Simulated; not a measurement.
# Magnetic state of CoTe2 (Mattagamite) from several starts, part 2 of 2

Does CoTe2 (Mattagamite) prefer parallel or opposed moments?

Plane-wave spin-polarised DFT; first run at PBEsol with U = 3.5 eV on Co d; each input names its own settings.

So far, largest site moment (μB): step 2 (order 1, typed as ferro ++) 1.23; step 3 (order 2, typed as antiferro q=(1/2,1/2,1/2) +−+−) 1.18; step 4 (order 3, typed as antiferro +−) 1.15.

The database entry behind the starting cell is an old determination (1938), so it need not match the best structure at ambient conditions.

### 5. Run 4 (antiferro q=(1/2,0,0) +−+−)

Level of this step: PBEsol with U = 3.5 eV on Co d; plane-wave spin-polarised DFT, collinear, default PAW files, self-consistent single point.

The density is converged from the given moments; the state reached depends on that start.

To compare like with like, the orbital state of the lowest run so far is carried over.

This order needs a doubled cell of 12 atoms.

The input, input.yaml:

```yaml
crystal:
  lattice:
    - [10.602, 0.0, 0.0]
    - [0.0, 6.298, 0.0]
    - [0.0, 0.0, 3.882]
  atoms:
    - { symbol: Co, position: [0.0, 0.0, 0.0], spin: 3.0 }
    - { symbol: Co, position: [0.5, 0.0, 0.0], spin: -3.0 }
    - { symbol: Co, position: [0.25, 0.5, 0.5], spin: 3.0 }
    - { symbol: Co, position: [0.75, 0.5, 0.5], spin: -3.0 }
    - { symbol: Te, position: [0.11, 0.36, 0.0] }
    - { symbol: Te, position: [0.61, 0.36, 0.0] }
    - { symbol: Te, position: [0.14, 0.86, 0.5] }
    - { symbol: Te, position: [0.64, 0.86, 0.5] }
    - { symbol: Te, position: [0.39, 0.64, 0.0] }
    - { symbol: Te, position: [0.89, 0.64, 0.0] }
    - { symbol: Te, position: [0.36, 0.14, 0.5] }
    - { symbol: Te, position: [0.86, 0.14, 0.5] }
magnetization:
  spin_polarized: true
kpoints:
  mp_grid: { grid: [2, 4, 6] }
hamiltonian:
  xc: pbesol
  hubbard:
    occupation_matrices:
      a0_more:
        matrix:
          - [0.9349, 0.0, 0.0, -0.026, 0.0362]
          - [0.0, 0.9072, 0.0268, 0.0, 0.0]
          - [0.0, 0.0268, 0.9374, 0.0, 0.0]
          - [-0.026, 0.0, 0.0, 0.9354, 0.0236]
          - [0.0362, 0.0, 0.0, 0.0236, 0.9222]
      a0_less:
        matrix:
          - [0.8255, 0.0, 0.0, -0.1352, 0.2077]
          - [0.0, 0.4304, 0.2585, 0.0, 0.0]
          - [0.0, 0.2585, 0.7754, 0.0, 0.0]
          - [-0.1352, 0.0, 0.0, 0.7712, 0.2009]
          - [0.2077, 0.0, 0.0, 0.2009, 0.6184]
      a1_more:
        matrix:
          - [0.9349, 0.0, 0.0, -0.026, -0.0362]
          - [0.0, 0.9072, -0.0268, 0.0, 0.0]
          - [0.0, -0.0268, 0.9374, 0.0, 0.0]
          - [-0.026, 0.0, 0.0, 0.9354, -0.0236]
          - [-0.0362, 0.0, 0.0, -0.0236, 0.9222]
      a1_less:
        matrix:
          - [0.8255, 0.0, 0.0, -0.1352, -0.2077]
          - [0.0, 0.4304, -0.2585, 0.0, 0.0]
          - [0.0, -0.2585, 0.7754, 0.0, 0.0]
          - [-0.1352, 0.0, 0.0, 0.7712, -0.2009]
          - [-0.2077, 0.0, 0.0, -0.2009, 0.6184]
    sites:
      - { site: 0, l: d, u_eff: 3.5, starting_ns: [{ spin: up, occupation_matrix: a0_more }, { spin: down, occupation_matrix: a0_less }] }
      - { site: 1, l: d, u_eff: 3.5, starting_ns: [{ spin: up, occupation_matrix: a0_less }, { spin: down, occupation_matrix: a0_more }] }
      - { site: 2, l: d, u_eff: 3.5, starting_ns: [{ spin: up, occupation_matrix: a1_more }, { spin: down, occupation_matrix: a1_less }] }
      - { site: 3, l: d, u_eff: 3.5, starting_ns: [{ spin: up, occupation_matrix: a1_less }, { spin: down, occupation_matrix: a1_more }] }
    projectors: ortho-atomic
scf:
  occupations: { method: fermi_dirac, width: 0.05 }
  lower_state_search: "off"
checkpoint:
  write: ground.run
  compress: false
  write_wavefunctions: false
  write_every: 100000
```

Launch:

```sh
> dft run input.yaml --threads 4 --pin off --max-ram 8192MiB --backend cpu --events-out ev --progress --plain --runs-dir out
```

Numbers of over 12 decimals in the logs are rounded to 6 here.

Output:

```text
[...]
Crystal: 12 atoms, lattice volume = 259.207 Å³
Basis set: ecut = 420 eV, 5115 PW (Γ)
Bands: 125, of which v1, the nominal top of the filled ones, is band 98 counted from 1 (97 counted from 0)
Symmetry: 4 space group operations
[...]
k-points: 24 of 48 (time reversal used)
[...]
Starting moments: Σ|m| = 12 μB on 4 of 12 sites
[...]
Free energy (F): -75578.094266 eV
[...]
Internal energy: -75578.049375 eV  (E = F + TS)
E sigma→0 (E₀):  -75578.071821 eV
Entropy (-TS):   -0.044892 eV (-3.741 meV/atom)
Fermi energy:    13.258418 eV
[...]
--- Specified on-site occupations, and those of the state reported ---
  electrons in the specified blocks: 32.2320 specified, 32.2548 found
[...]
Occupation matrices written to <dir>
[key lines of the parts left out:]
SCF converged after 16 iterations
Magnetization: 0.0000 μB (98.0000 up, 98.0000 down)
```

Run time: 28 s. Hardware: 4 threads of Arm Neoverse V2, shared host; peak memory 1.7 GiB; 1.9 min of CPU time.

The run ends antiferromagnetic, with moments up to 1.17 μB, 31.9 meV an atom above the first run in free energy.

### 6. Energies of the orders

Lowest of the starts tried; no proof of the ground state. Ranking, by row:

```
                   typed order        final state  order kept  energy over the lowest (meV an atom)  energy (meV a magnetic atom)  largest moment (μB)  net moment (μB a cell)  atoms
                      ferro ++      ferromagnetic         yes                                     0                             0                1.232                   2.006      6
    antiferro q=(1/2,0,0) +-+-  antiferromagnetic         yes                                 31.87                         95.61                1.165                       0     12
antiferro q=(1/2,1/2,1/2) +-+-  antiferromagnetic         yes                                 33.99                           102                1.184                       0     12
                  antiferro +-  antiferromagnetic         yes                                 43.27                         129.8                1.149                       0      6
```

### 7. Do the couplings give these energies?

Couplings from a run on the lowest state (constrained moments), the nearest shells, then any above a tenth of the largest J:

```
 pair  distance (Å)  mean J (meV)  range within the shell (meV)
Co–Co          3.88          6.09                             0
Co–Co          4.55          6.24                             0
Co–Co          5.30        0.0603                             0
Co–Co          6.30         0.629                             0
Co–Co          6.57          2.27                             0
Co–Co          7.13         0.337                             0
Co–Co          7.40          1.13                             0
Co–Co          7.76          2.11                             0
Co–Co          8.23          1.16                           2.7
```

With E = −Σ J e·e over ordered pairs, summed pair by pair out to 10.54 Å, the orders cost (meV a magnetic atom):

```
                   typed order  self-consistent  from the couplings
                      ferro ++              0.0                 0.0
    antiferro q=(1/2,0,0) +-+-             95.6                84.1
antiferro q=(1/2,1/2,1/2) +-+-            102.0                83.8
                  antiferro +-            129.8               105.5
```

### 8. Results

| Item | Value |
| --- | --- |
| lowest state found | ferromagnetic (typed ferro ++) |
| largest site moment in that state | 1.23 μB |
| net moment a cell in that state | 2.01 μB |
| next state | antiferromagnetic, 95.6 meV a magnetic atom higher |

What this shows: Of the runs that finished, the ferromagnetic state from the start «ferro ++» lies lowest, with moments up to 1.23 μB, 96 meV a magnetic atom below the next, an antiferromagnetic state. The couplings rank the orders otherwise than the self-consistent runs; why was not tested.

Caveats: The k meshes of the cells are not all equivalent, which blurs small differences. Only free energies at a smearing of 0.05 eV are compared; with states at the Fermi level the differences shift at zero width. Only 4 distinct end states were reached, which is no proof of the ground state: further patterns and wavevectors are not in the ranking. The cell is a database entry; whether it is the phase that this substance takes at low temperature was not checked, so the results belong to this structure alone. This state has no gap, for one spin at least. Whether the real crystal is a metal was not checked: correlation or a distortion that this level or cell lacks can open a gap in such compounds, and a U can create order in a metal.

[Logs and program files are shortened in this print: banners, set-up blocks, solver, clock and traceback lines can be left out without a mark of their own.]

[Logs are printed without paths, hosts, clocks, repeated set-up lines and the standing remarks that a program may print on its own settings, such as how far it seeks lower states.]

[Hosts, paths, dates, database ids (printed as entryN), source tags and the programs' standing remarks are cut or masked in the printed files.]

[Where a cell is said to come from a database of computed structures, the database is the Materials Project.]
